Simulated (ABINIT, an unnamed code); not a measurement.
# C (Diamond): elastic constants by linear response, part 3 of 3

How stiff is C (Diamond), and how do its ions respond?

ABINIT 10.8.3; DFT LDA, scalar-relativistic, plane waves, PseudoDojo norm-conserving pseudopotentials.

So far. Step 6 (Modes with the sum rule): The rule moves no optical mode by more than 0.1 cm⁻¹. Step 8 (The two compared: ABINIT PseudoDojo and the unnamed code …): At the zone centre the largest difference (acoustic modes at Γ apart) is 0.006 % of the highest mode.

## Step 9: Finite strains in the unnamed code

Finite strains of the cell give the same constants by another road.

File input.yaml:

```yaml
crystal:
  lattice:
    - [0.0, 1.769021628, 1.769021628]
    - [1.769021628, 0.0, 1.769021628]
    - [1.769021628, 1.769021628, 0.0]
  atoms:
    - { symbol: C, position: [0.0, 0.0, 0.0] }
    - { symbol: C, position: [0.25, 0.25, 0.25] }
kpoints:
  mp_grid: { grid: [12, 12, 12] }
hamiltonian:
  xc: lda
  pseudopotentials: { kind: nc, accuracy: standard }
scf:
  occupations: { method: fixed }
output:
  forces: true
  stress: true
  eigenvalues: true
basis:
  ecutwfc: 1006.821
elastic:
  mode: relaxed_ion
```

On the command line:

```bash
$ dft run input.yaml --threads 2 --pin off --max-ram 4096MiB --backend cpu --events-out ev --progress --plain --runs-dir out
```

Output:

```text
[...]
Crystal: 2 atoms, lattice volume = 11.072 Å³
Basis set: ecut = 1006.821 eV, 821 PW (Γ)
Bands: 8, of which v1, the nominal top of the filled ones, is band 4 counted from 1 (3 counted from 0)
Symmetry: 48 space group operations
[...]
k-points: 72 of 1728
[...]
SCF iter   1: F=—  HF=-329.088807 eV  |F-HF|=—  |Δ(HF+E_count)|=         —  Δρ=1.50e-1  dr2=1.78e0  ethr=3.10e-3  ⟨swp⟩=5.0  Hψ=3737  notcnv=0  defer=114
[...]
SCF iter  10: F=-328.282847 eV  HF=-328.282847 eV  |F-HF|=1.14e-13  |Δ(HF+E_count)|=  2.27e-13  Δρ=1.07e-8  dr2=5.15e-15  ethr=1.00e-12  ⟨swp⟩=7.7  Hψ=2984  notcnv=0
SCF 1 converged in 10 iterations: F = -328.282847 eV  dr2 = 5.15e-15
Crystal: 2 atoms, lattice volume = 11.028 Å³
Symmetry: 16 space group operations
k-points: 163 of 1728
[...]
iter 1 solved again at ethr=1.52e-6 eV; its pass at ethr=3.10e-3 eV (dr2=1.22e-4 eV) is discarded
[...]
SCF iter   7: F=-328.282222 eV  HF=-328.282222 eV  |F-HF|=0.00e0  |Δ(HF+E_count)|=  1.71e-13  Δρ=4.20e-8  dr2=4.52e-14  ethr=1.00e-12  ⟨swp⟩=4.0  Hψ=3838  notcnv=0
SCF 2 converged in 7 iterations: F = -328.282222 eV  dr2 = 4.52e-14
Crystal: 2 atoms, lattice volume = 11.116 Å³
Basis set: ecut = 1006.821 eV, 837 PW (Γ)
[...]
SCF iter   4: F=-328.282227 eV  HF=-328.282227 eV  |F-HF|=5.68e-14  |Δ(HF+E_count)|=  5.29e-12  Δρ=1.51e-8  dr2=6.21e-15  ethr=1.00e-12  ⟨swp⟩=4.0  Hψ=5184  notcnv=0
SCF 3 converged in 4 iterations: F = -328.282227 eV  dr2 = 6.21e-15
Crystal: 2 atoms, lattice volume = 11.094 Å³
SCF iter   1: F=—  HF=-328.282690 eV  |F-HF|=—  |Δ(HF+E_count)|=         —  Δρ=1.87e-6  dr2=1.26e-11  ethr=1.00e-12  ⟨swp⟩=8.1  Hψ=10503  notcnv=0  defer=204
[...]
SCF iter   3: F=-328.282690 eV  HF=-328.282690 eV  |F-HF|=1.71e-13  |Δ(HF+E_count)|=  2.64e-11  Δρ=2.84e-9  dr2=1.40e-16  ethr=1.00e-12  ⟨swp⟩=3.3  Hψ=4749  notcnv=0
SCF 4 converged in 3 iterations: F = -328.282690 eV  dr2 = 1.40e-16
Crystal: 2 atoms, lattice volume = 11.050 Å³
SCF iter   1: F=—  HF=-328.282691 eV  |F-HF|=—  |Δ(HF+E_count)|=         —  Δρ=1.67e-6  dr2=1.08e-11  ethr=1.00e-12  ⟨swp⟩=8.2  Hψ=10190  notcnv=0  defer=199
[...]
SCF iter   3: F=-328.282691 eV  HF=-328.282691 eV  |F-HF|=5.68e-14  |Δ(HF+E_count)|=  2.06e-11  Δρ=4.42e-9  dr2=1.05e-16  ethr=1.00e-12  ⟨swp⟩=3.2  Hψ=4700  notcnv=0
SCF 5 converged in 3 iterations: F = -328.282691 eV  dr2 = 1.05e-16
Basis set: ecut = 1006.821 eV, 829 PW (Γ)
Symmetry: 8 space group operations
k-points: 280 of 1728
[...]
SCF iter   6: F=-328.282499 eV  HF=-328.282499 eV  |F-HF|=1.14e-13  |Δ(HF+E_count)|=  3.41e-13  Δρ=3.31e-8  dr2=2.85e-14  ethr=1.00e-12  ⟨swp⟩=5.1  Hψ=7756  notcnv=0
SCF 6 converged in 6 iterations: F = -328.282499 eV  dr2 = 2.85e-14
relax step   1: F+E_penalty+E_count = -328.28249859 eV  Δ(F+E_penalty+E_count) = +0.000e0 eV  max|allowed force component| = 1.723e-2 eV/Å  Δτ_max = 0.0000 Å  (6 SCF iters, accepted)
[...]
SCF iter   5: F=-328.282501 eV  HF=-328.282501 eV  |F-HF|=1.71e-13  |Δ(HF+E_count)|=  2.27e-13  Δρ=7.65e-9  dr2=1.43e-15  ethr=1.00e-12  ⟨swp⟩=5.0  Hψ=7444  notcnv=0
SCF 7 converged in 5 iterations: F = -328.282501 eV  dr2 = 1.43e-15
relax step   2: F+E_penalty+E_count = -328.28250145 eV  Δ(F+E_penalty+E_count) = -2.867e-6 eV  max|allowed force component| = 8.693e-3 eV/Å  Δτ_max = 0.0001 Å  (5 SCF iters, accepted)
SCF iter   1: F=—  HF=-328.282502 eV  |F-HF|=—  |Δ(HF+E_count)|=         —  Δρ=4.89e-5  dr2=1.28e-7  ethr=1.59e-8  ⟨swp⟩=4.5  Hψ=12265  notcnv=0  defer=5
[...]
SCF iter   5: F=-328.282502 eV  HF=-328.282502 eV  |F-HF|=1.14e-13  |Δ(HF+E_count)|=  1.19e-12  Δρ=1.23e-8  dr2=3.54e-15  ethr=1.00e-12  ⟨swp⟩=5.0  Hψ=7655  notcnv=0
SCF 8 converged in 5 iterations: F = -328.282502 eV  dr2 = 3.54e-15
relax step   3: F+E_penalty+E_count = -328.28250243 eV  Δ(F+E_penalty+E_count) = -9.791e-7 eV  max|allowed force component| = 2.611e-8 eV/Å  Δτ_max = 0.0001 Å  (5 SCF iters, accepted)
[...]
relax step   1: F+E_penalty+E_count = -328.28276666 eV  Δ(F+E_penalty+E_count) = +0.000e0 eV  max|allowed force component| = 8.605e-3 eV/Å  Δτ_max = 0.0000 Å  (6 SCF iters, accepted)
[...]
relax step   2: F+E_penalty+E_count = -328.28276762 eV  Δ(F+E_penalty+E_count) = -9.594e-7 eV  max|allowed force component| = 1.279e-9 eV/Å  Δτ_max = 0.0001 Å  (5 SCF iters, accepted)
[...]
relax step   1: F+E_penalty+E_count = -328.28276666 eV  Δ(F+E_penalty+E_count) = +0.000e0 eV  max|allowed force component| = 8.605e-3 eV/Å  Δτ_max = 0.0000 Å  (6 SCF iters, accepted)
[...]
relax step   2: F+E_penalty+E_count = -328.28276762 eV  Δ(F+E_penalty+E_count) = -9.594e-7 eV  max|allowed force component| = 3.890e-9 eV/Å  Δτ_max = 0.0001 Å  (5 SCF iters, accepted)
[...]
relax step   1: F+E_penalty+E_count = -328.28249859 eV  Δ(F+E_penalty+E_count) = +0.000e0 eV  max|allowed force component| = 1.723e-2 eV/Å  Δτ_max = 0.0000 Å  (6 SCF iters, accepted)
[...]
SCF iter   5: F=-328.282502 eV  HF=-328.282502 eV  |F-HF|=0.00e0  |Δ(HF+E_count)|=  1.42e-12  Δρ=1.68e-8  dr2=8.83e-15  ethr=1.00e-12  ⟨swp⟩=5.0  Hψ=7706  notcnv=0
SCF 17 converged in 5 iterations: F = -328.282502 eV  dr2 = 8.83e-15
relax step   2: F+E_penalty+E_count = -328.28250243 eV  Δ(F+E_penalty+E_count) = -3.846e-6 eV  max|allowed force component| = 1.122e-7 eV/Å  Δτ_max = 0.0002 Å  (5 SCF iters, accepted)
[...]
SCF iter   2: F=-328.282502 eV  HF=-328.282502 eV  |F-HF|=1.71e-13  |Δ(HF+E_count)|=  1.14e-13  Δρ=7.43e-9  dr2=1.27e-15  ethr=1.00e-12  ⟨swp⟩=4.5  Hψ=6855  notcnv=0
SCF 18 converged in 2 iterations: F = -328.282502 eV  dr2 = 1.27e-15
SCF converged after 10 iterations
Free energy (F): -328.282847 eV
[...]
Internal energy: -328.282847 eV  (E = F + TS)
E sigma→0 (E₀):  -328.282847 eV
Fermi energy:    13.572863 eV
[...]
--- Stress (GPa, compression-positive) ---
        0.028794      -0.000000       0.000000
       -0.000000       0.028794       0.000000
       -0.000000       0.000000       0.028794
  P = ⅓ Tr σ = 0.0288 GPa (0.288 kbar)
--- Band table (eV; the first three rows and the last of 72) ---
[...]
--- Elastic constants: 2 strain directions × 4 members + reference (group order 48) ---
  dense FFT box of the reference and of every strained cell: 27×27×27
  strains applied: 11, 23; error gains: componentwise 1.00 (the most a stress slope's error grows in a printed constant), spectral 1.73 (1 for all six strains in a standard setting)
  C = ∂σ_k/∂η_j (tension-positive GPa; Voigt order 11 22 33 23 13 12):
      1099.756    149.876    149.876     -0.000      0.000      0.000
       149.876   1099.756    149.876      0.000      0.000     -0.000
       149.876    149.876   1099.756     -0.000     -0.000     -0.000
         0.000     -0.000     -0.000    592.999     -0.000      0.000
        -0.000      0.000      0.000      0.000    592.999      0.000
        -0.000      0.000     -0.000      0.000      0.000    592.999
  reference stress σ⁰ (GPa):     -0.029     -0.029     -0.029     -0.000      0.000      0.000
  C* (energy form; C + prestress term) asymmetry max|C*_kj − C*_jk| = 2.842e-14 GPa — a small one proves nothing (zero by symmetry where the batch's group is 432, −43m or m−3m); a large one is finite-difference/SCF noise where every solve meets its electron count
  moduli (Voigt/Reuss/Hill, GPa): K = 466.50/466.50/466.50   G = 545.78/539.37/542.57   E = 1172.97   ν = 0.081
  mechanically stable: yes (min eigenvalue of sym C = 593.00 GPa)
  strain η (Voigt 11):  stress-route row diagonal C_11 = 1099.76 GPa, energy-path curvature d²(F+E_count+ΔE)/dδ²/Ω₀ = 1099.39 GPa
    cells at ±δ against ±2δ: C11 1099.86 and 1100.18 GPa, apart by 0.03 % of the column's largest entry
         δ    σ_11 (GPa)             F (eV)   n_scf  n_hpsi   n_pw
    -4.000e-3      -4.4510        -328.2822220       7   24990    821   relax 0 steps, max|allowed force component| 2.22e-16 eV/Å
    -2.000e-3      -2.2335        -328.2826910       3   19557    821   relax 0 steps, max|allowed force component| 2.22e-16 eV/Å
     2.000e-3       2.1659        -328.2826905       3   19881    837   relax 0 steps, max|allowed force component| 2.22e-16 eV/Å
     4.000e-3       4.3504        -328.2822266       4   21962    837   relax 0 steps, max|allowed force component| 2.22e-16 eV/Å
[...]
δ    σ_23 (GPa)             F (eV)   n_scf  n_hpsi   n_pw
    -4.000e-3      -2.3708        -328.2825024       2   25974    829   relax 3 steps, max|allowed force component| 2.61e-8 eV/Å
    -2.000e-3      -1.1859        -328.2827676       2   25959    821   relax 2 steps, max|allowed force component| 1.28e-9 eV/Å
     2.000e-3       1.1859        -328.2827676       2   25979    821   relax 2 steps, max|allowed force component| 3.89e-9 eV/Å
     4.000e-3       2.3708        -328.2825024       2   26017    829   relax 2 steps, max|allowed force component| 1.12e-7 eV/Å
```

Run time: 46 s. Hardware: 2 threads of Arm Neoverse N1, shared host; peak memory 0.33 GiB.

This step gave:

```
pressure : 0.02879 GPa
```

The Voigt bulk modulus by finite strains is 466.5 GPa.

## Step 10: The two compared

The two runs side by side. Further quantities:

```
 quantity  ABINIT  unnamed
C11 (GPa)    1120    1100
C12 (GPa)   155.5   149.9
C13 (GPa)   155.5   149.9
C22 (GPa)    1120    1100
C23 (GPa)   155.5   149.9
C33 (GPa)    1120    1100
C44 (GPa)   598.8     593
C55 (GPa)   598.8     593
C66 (GPa)   598.8     593
```

## Step 11: Results

```yaml
space_group_after_relaxation: Fd-3m
volume_per_atom: 5.54 Å³
highest_optical_zone_centre_mode_no_lo_to_term: 1322 cm⁻¹
mean_high_frequency_dielectric_constant: 5.70
c11_c33_c44_c12_relaxed_ions: 1120, 1120, 598.8, 155.5 GPa
imaginary_optical_modes_at_the_zone_centre_no_q_mesh_in_this_session: none
largest_difference_from_dft_pseudodojo: 0.08 cm⁻¹
```

**Reading.** C (Diamond) has a bulk modulus of 477.1 GPa (Voigt mean, relaxed ions). With an inversion centre the piezoelectric tensor vanishes by symmetry. At the LDA level the optical modes of C (Diamond) at the zone centre lie at 1322 cm⁻¹. Letting the ions relax under strain lowers the stiffness by up to 6.9 GPa. Strain response and finite strains agree within 1.8 % of the largest constant. ABINIT PseudoDojo and the unnamed code, PseudoDojo agree to 0.08 cm⁻¹ (0.006 % of the highest mode compared) on all solved modes but the acoustic ones at Γ. These are harmonic frequencies at zero temperature: anharmonic shifts and linewidths and thermal expansion are left out. The unnamed code warns that the cutoff lies 10 % under the one recommended for these files; agreement at one cutoff is not convergence.

Calculation against experiment:

| quantity | measured | LDA PseudoDojo norm-conserving, ABINIT | LDA PseudoDojo norm-conserving |
| --- | --- | --- | --- |
| lattice constant a (Å) | 3.567 | 3.538 (-0.8 %) | - |
| Raman mode, first-order diamond Raman … (cm⁻¹) | 1331.19 | 1322 (-0.7 %) | 1322 (-0.7 %) |

Measured values from pmc:9553866 (2022) and pmc:8537231 (2021).

**Verdict.** The lattice constant a is off by -0.8 %: fair agreement. The Raman mode is off by -0.7 % at LDA PseudoDojo norm-conserving, ABINIT: good agreement. The grades are ours: good and fair within 0.7 and 1.5 % for the lattice constant a and 3 and 7 % for the Raman mode. 1 further measured lines are left out: they lack a usable label, or no computed mode of their label or degeneracy could be paired (by label, or within 15 % without labels). For lattice constants and Raman mode the calculation has a static lattice, without zero-point motion or thermal expansion (measured at up to 300 K).

[Host names and launcher messages were left out of these logs when they were recorded.]

[Logs are printed without paths, hosts, clocks, repeated set-up lines and the standing remarks that a program may print on its own settings, such as how far it seeks lower states.]

[Hosts, paths, dates, database ids (printed as entryN), source tags and the programs' standing remarks are cut or masked in the printed files.]
